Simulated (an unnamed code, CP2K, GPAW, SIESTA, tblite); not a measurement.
# Running liquid (Na,Li)Cl at 1300 K (154 atoms) with tblite

Wanted: tblite inputs and outputs for liquid (Na,Li)Cl at 1300 K (154 atoms), checked against a plane-wave reference.

Calculated with tblite 0.8.0; the method is named at each step.

## (1) The structure

The cell holds 154 atoms: 36 Na, 41 Li and 77 Cl. Its edges and angles: a = 16.352 Å, b = 16.352 Å, c = 16.352 Å, α = 90.0°, β = 90.0°, γ = 90.0°. 154 atoms (36 Na, 41 Li, 77 Cl) placed at random at 1.46 g/cm³, melted at 1800 K for 10 ps at fixed volume with the Lennard-Jones and Coulomb ion parameters for SPC/E (Joung and Cheatham, J. Phys. Chem. B 112, 9020 (2008)), full charges. Snapshot at the end of a hold of 20 ps at 1300 K and fixed volume. Then every atom was moved at random, 0.03 Å r.m.s. a Cartesian component.

The yardstick, on the same geometry:

| Property | Result |
| --- | --- |
| method | Kohn-Sham DFT, PBE, PAW, plane waves (unnamed code); cutoff 420 eV, Γ point, fermi-dirac smearing of 0.05 eV; PAW set soft_2 |
| r.m.s. force component | 0.3027 eV/Å |
| longest force | 1.62 eV/Å |
| pressure | -1.353 GPa |
| gap (highest filled to lowest empty level) | 3.105 eV |
| SCF cycles | 7 |
| time | 62 s on 8 threads of Arm Neoverse V2, shared host |
| CPU time | 8 min |

## (2) GFN1-xTB

Method: GFN1-xTB tight binding, diagonalisation.

Input file run.py:

```python
import numpy as np
from ase.io import read
from tblite.ase import TBLite

atoms = read("structure.xyz")
atoms.calc = TBLite(method="GFN1-xTB", electronic_temperature=580, accuracy=1.0, max_iterations=250, mixer_damping=0.4, verbosity=1)
energy = atoms.get_potential_energy()
forces = atoms.get_forces()
print(f"energy {energy:.6f} eV")
print("forces (eV/A)")
for i, (a, f) in enumerate(zip(atoms, forces)):
    print(f"{i:4d} {a.symbol:2s} {f[0]:10.5f} {f[1]:10.5f} {f[2]:10.5f}")
stress = -atoms.get_stress(voigt=False) * 160.21766
print("stress (GPa, compression positive)")
for row in stress:
    print(" ".join(f"{x:10.4f}" for x in row))
print("charges (e)")
print(np.array2string(atoms.get_charges(), precision=4, suppress_small=True, max_line_width=110, threshold=100000))
```

Input file structure.xyz:

```xyz
154
Lattice="16.35220 0.00000 0.00000 0.00000 16.35220 0.00000 0.00000 0.00000 16.35220" Properties=species:S:1:pos:R:3 pbc="T T T"
Na 9.06811 5.23172 10.38953
Na 0.87125 11.32096 0.49694
Na 0.35353 15.18024 3.30478
Na 3.79273 13.36760 2.38023
Na 3.71669 10.72296 15.02767
Na 5.14260 10.11694 1.98336
Na 6.27516 13.51460 14.37653
Na 13.98129 11.89770 9.92039
Na 9.90142 0.05036 2.26200
Na 0.97247 4.44175 14.47906
Na 16.00423 9.03279 7.28262
Na 7.73508 1.30392 11.01141
Na 14.71682 4.94965 7.18696
Na 0.52327 14.37146 14.23688
Na 11.62331 2.44351 10.29649
Na 7.02785 13.33914 9.62114
Na 8.30610 10.40916 15.65118
Na 6.86580 4.25942 3.71309
Na 7.88568 11.98289 6.01401
Na 1.95180 9.17571 9.56636
Na 14.14940 4.05453 13.34928
Na 7.56028 7.66068 6.69623
Na 10.06102 5.95629 13.81450
Na 7.75683 9.22493 11.00503
Na 4.18682 2.51072 14.60677
Na 12.23929 11.07306 1.72859
Na 6.86482 14.46581 1.26435
Na 0.50218 1.02185 7.65594
Na 16.06342 4.37160 1.96112
Na 2.92786 6.07566 6.24997
Na 6.48299 2.35717 7.64367
Na 0.34111 1.38405 11.71913
Na 1.98450 14.03885 9.96896
Na 11.16659 14.56114 15.28146
Na 9.48428 4.34380 0.85538
Na 11.13879 4.71418 4.82357
Li 15.19610 14.15724 5.98948
Li 2.37892 13.06819 6.72501
Li 13.87059 1.71894 4.12975
Li 6.29413 4.73004 13.25280
Li 8.47927 14.22363 12.84858
Li 1.09625 5.34930 10.42109
Li 1.06322 1.50179 0.56775
Li 2.89728 8.55089 3.58015
Li 12.86329 2.21392 0.67698
Li 15.63303 11.21646 3.55219
Li 9.15690 7.84104 2.52478
Li 5.08324 14.84714 6.37294
Li 2.87831 2.34098 9.48575
Li 9.57797 2.14688 14.30212
Li 5.77331 6.74119 16.32898
Li 2.70891 2.31727 4.71516
Li 13.55695 16.04805 13.42303
Li 6.16592 1.42967 16.25736
Li 12.98790 11.26618 5.45215
Li 3.55153 15.54898 13.12853
[... 94 atom lines left out ...]
Cl 1.14956 6.83996 8.09499
Cl 9.00794 3.02777 4.90337
Cl 6.02153 3.76526 1.18325
Cl 2.18547 4.60969 3.78553
```

Started as:

```bash
$ OMP_NUM_THREADS=1 python run.py > output.txt
```

Output:

```text
------------------------------------------------------------
  cycle        total energy    energy error   density error
------------------------------------------------------------
      1     -361.2038755993  -3.6078496E+02   5.3434468E-01
      2     -361.8379408355  -6.3406524E-01   3.0888776E-01
      3     -361.8380174100  -7.6574497E-05   4.3710554E-02
      4     -361.8881924406  -5.0175031E-02   1.5924087E-02
      5     -361.8995907523  -1.1398312E-02   2.1734346E-03
      6     -361.8997029974  -1.1224506E-04   4.1213748E-04
      7     -361.8997101411  -7.1437047E-06   1.1489107E-04
      8     -361.8997104766  -3.3545911E-07   1.7760832E-05
------------------------------------------------------------
energy -9847.792724 eV
forces (eV/A)
   0 Na   -0.12919    0.02590   -0.02210
   1 Na   -0.18028   -0.04582   -0.17327
   2 Na    0.14062    0.01463   -0.07868
   3 Na   -0.39002    0.17940    0.22488
   4 Na   -0.26384    0.38986   -0.09945
   5 Na    0.29524   -0.31747   -0.04921
   6 Na   -0.29539   -0.30783   -0.15925
   7 Na   -0.00129   -0.05093    0.14864
   8 Na    0.10444    0.07202    0.28975
   9 Na    0.22287    0.00218   -0.08652
  10 Na    0.04293   -0.11346    0.10517
  11 Na   -0.23959   -0.01287    0.64817
  12 Na    0.10874   -0.09983    0.20666
  13 Na    0.17600   -0.08761    0.15053
  14 Na    0.09948   -0.20978   -0.01377
  15 Na   -0.05614   -0.05317    0.21275
  16 Na   -0.05648    0.13204    0.03153
  17 Na   -0.01700    0.16033    0.23233
  18 Na    0.13906    0.22367   -0.20395
  19 Na    0.09374   -0.20782    0.17041
  20 Na   -0.08778    0.09916    0.12371
  21 Na   -0.10783   -0.12742    0.05747
  22 Na    0.19400   -0.03420    0.04103
  23 Na   -0.05897    0.06173   -0.00670
[...]
146 Cl    0.03737   -0.11056   -0.18196
 147 Cl   -0.08817    0.06457    0.10060
 148 Cl    0.24723    0.05088    0.29965
 149 Cl    0.06105   -0.27656   -0.08387
 150 Cl    0.07788   -0.07104    0.26495
 151 Cl    0.00426    0.21081    0.41675
 152 Cl   -0.19135   -0.10035   -0.02394
 153 Cl    0.27848   -0.48466    0.08067
stress (GPa, compression positive)
   -3.1962     0.0687    -0.1837
    0.0687    -3.4261     0.0257
   -0.1837     0.0257    -3.5018
charges (e)
[ 0.5914  0.5948  0.5706  0.5988  0.5911  0.5863  0.5803  0.5889  0.5878  0.5965  0.5995  0.5883  0.5916
  0.5762  0.6042  0.5857  0.6004  0.5829  0.585   0.5909  0.5954  0.6031  0.5814  0.5943  0.5752  0.5976
  0.6004  0.5795  0.5692  0.592   0.591   0.5874  0.5876  0.5717  0.5888  0.5814  0.3642  0.3676  0.3923
  0.3838  0.3863  0.4006  0.3902  0.3752  0.3646  0.3847  0.3578  0.4036  0.3871  0.4103  0.3811  0.38
  0.4016  0.3779  0.3609  0.3933  0.3697  0.3674  0.384   0.3886  0.3754  0.3845  0.3683  0.3837  0.367
  0.3536  0.3714  0.3659  0.3701  0.3863  0.3622  0.353   0.3601  0.3735  0.3924  0.3636  0.3719 -0.3782
 -0.5131 -0.4421 -0.4922 -0.4    -0.4398 -0.4546 -0.4524 -0.3719 -0.4418 -0.3991 -0.4579 -0.4749 -0.5003
 -0.5355 -0.5974 -0.5204 -0.5172 -0.5076 -0.5363 -0.5311 -0.4422 -0.4913 -0.4597 -0.5136 -0.4236 -0.4267
 -0.5848 -0.4687 -0.5508 -0.544  -0.5546 -0.436  -0.4568 -0.5584 -0.5206 -0.4374 -0.5554 -0.5332 -0.5085
 -0.446  -0.3807 -0.4194 -0.5966 -0.4818 -0.4752 -0.4671 -0.4326 -0.5448 -0.5    -0.4984 -0.4499 -0.4811
 -0.5039 -0.5643 -0.4994 -0.4221 -0.4804 -0.4725 -0.5104 -0.4233 -0.4142 -0.4459 -0.4471 -0.4088 -0.4179
 -0.4509 -0.4096 -0.3363 -0.4581 -0.4441 -0.5029 -0.4861 -0.5377 -0.5432 -0.4339 -0.4463]
```

Banners, paths, timers and routine set-up lines are dropped from the logs unmarked, and long logs keep their key lines alone; longer cuts are marked.

Compared with the plane-wave run:

* r.m.s. force component: 0.2154 eV/Å
* r.m.s. difference of force components: 131.1 meV/Å
* longest difference of force vectors: 664.2 meV/Å
* force difference over r.m.s. force: 43.33 %
* slope of forces against the reference's: 0.6594
* correlation of force components: 0.9265
* pressure: -3.375 GPa
* pressure difference: -2.022 GPa

Length of the force difference by element (eV/Å):

```
element  atoms  mean  most
     Cl     77  0.20  0.66
     Li     41  0.17  0.37
     Na     36  0.23  0.56
```

The surroundings of Cl89, which bears the longest force, nearest first, numbered as they follow in the input and with coordinates relative to it.

```
 atom      x      y      z  distance (Å)  Mulliken charge (e)     Fx     Fy  Fz (eV/Å)
 Cl89   0.00   0.00   0.00          0.00                -0.46  -0.32   0.80       0.43
 Li54   0.69   2.02   1.22          2.46                 0.38   0.65   0.20      -0.30
  Na7   0.80  -2.24  -0.66          2.47                 0.58  -0.30  -0.31      -0.16
 Li56  -1.92  -0.21  -1.90          2.71                 0.39  -0.11  -0.23       0.26
 Na27   1.39  -1.29   2.58          3.21                 0.60   0.13  -0.08       0.01
 Na25  -1.29   3.10  -0.43          3.39                 0.58  -0.32   0.15      -0.21
Cl147   1.09  -0.47  -3.27          3.48                -0.46   0.04  -0.11      -0.18
Cl115   3.07  -1.80   0.60          3.61                -0.56  -0.03   0.00      -0.38
 Cl80   1.40   3.13  -1.21          3.64                -0.44  -0.08   0.04       0.13
 Cl92  -2.38  -2.55  -1.27          3.71                -0.54   0.39   0.31       0.00
```

Atoms are counted from 1 here, from 0 in the log.

Forces lie 43 % from the reference's.

## (3) Results

```json
{
 "force difference from the reference": "tblite GFN1-xTB, 43 %"
}
```

**Reading.** Tight binding differs by 43 % (tblite GFN1-xTB); it is another model, with fitted parameters of its own, and the xTB methods hold dispersion. Its pressure misses by -2.0 GPa. Periodic xTB results under one method name differ between programs and library versions. The frame stands for 1300 K, but pressures are static and levels are smeared at 580 K. The network of bonds at the start is that of the classical potential that made the cell, and needn't be the one that DFT or experiment would give. The ion parameters were fitted for water, not for melts, so the starting structure of this cell may lie well off the real melt's. The electronic-structure runs sample only Γ, in a cell whose shortest periodic width is 16 Å.

[Also dropped from logs without a mark: logging warnings of Python, and SIESTA's first energy breakdown and zero terms.]

[Logs are printed without paths, hosts, clocks, repeated set-up lines and the standing remarks that a program may print on its own settings, such as how far it seeks lower states.]

[Hosts, paths, dates, database ids (printed as entryN), source tags and the programs' standing remarks are cut or masked in the printed files.]
